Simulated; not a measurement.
Consider LaCrGe3, space group P6_3/mmc.

```xyz
10
Lattice="6.2004 0.0000 0.0000 -3.1002 5.3697 0.0000 0.0000 0.0000 5.7660" Properties=species:S:1:pos:R:3 pbc="T T T"
La    0.0000    3.5798    4.3245
La    3.1002    1.7899    1.4415
Cr    0.0000    0.0000    0.0000
Cr    0.0000    0.0000    2.8830
Ge    0.0000    2.0765    1.4415
Ge    4.4021    1.0382    4.3245
Ge    1.3019    4.3315    1.4415
Ge    3.1002    3.2932    4.3245
Ge   -1.3019    4.3315    1.4415
Ge    1.7983    1.0382    4.3245
```

Computed with an electronic-structure code: PBE; plane-wave spin-polarised DFT, collinear, PAW, self-consistent single point; PAW set soft_1. Run with cutoff 420 eV, 6×6×6 k-mesh, Fermi-Dirac occupations, smearing width 0.05 eV, search for lower states off, initial order ferro ++, supercell matrix ([1, 0, 0], [0, 1, 0], [0, 0, 1]), start orbitals atoms, PAW set soft 1, starting moments 0 0 2.5 2.5 0 0 0 0 0 0 μB. The run is spin-polarised. Functional: PBE. The cell is a database entry; whether it is the phase that this substance takes at low temperature was not checked, so the results belong to this structure alone. The program's own search for lower states was off in the run that this rests on.

**Question.** What does the calculation give for the site moment?

The site moments add up to 2.70 μB, near the cell's 2.68 μB; the space between the atoms is polarised against them. Symmetry leaves 3 kinds of site among the 10 atoms, and equivalent atoms carry values of equal size. Of the site moment by atom, the largest in size is 1.53 μB, on Cr3.

Site moment by atom:

| atom | site moment (μB) |
| --- | --- |
| La1 | -0.06 |
| La2 | -0.06 |
| Cr3 | 1.53 |
| Cr4 | 1.53 |
| Ge5 | -0.04 |
| Ge6 | -0.04 |
| Ge7 | -0.04 |
| Ge8 | -0.04 |
| Ge9 | -0.04 |
| Ge10 | -0.04 |

The run (SCF, PBE, spin-polarised, LaCrGe3, 10 atoms, k-mesh 6×6×6, cutoff 420 eV) took 19 s on 4 threads of AMD EPYC 7R43 (Zen 3), shared host.

[Logs and program files are shortened in this print: banners, set-up blocks, solver, clock and traceback lines can be left out without a mark of their own.]

[Logs are printed without paths, hosts, clocks, repeated set-up lines and the standing remarks that a program may print on its own settings, such as how far it seeks lower states.]

[Hosts, paths, dates, database ids (printed as entryN), source tags and the programs' standing remarks are cut or masked in the printed files.]

[Where a cell is said to come from a database of computed structures, the database is the Materials Project.]
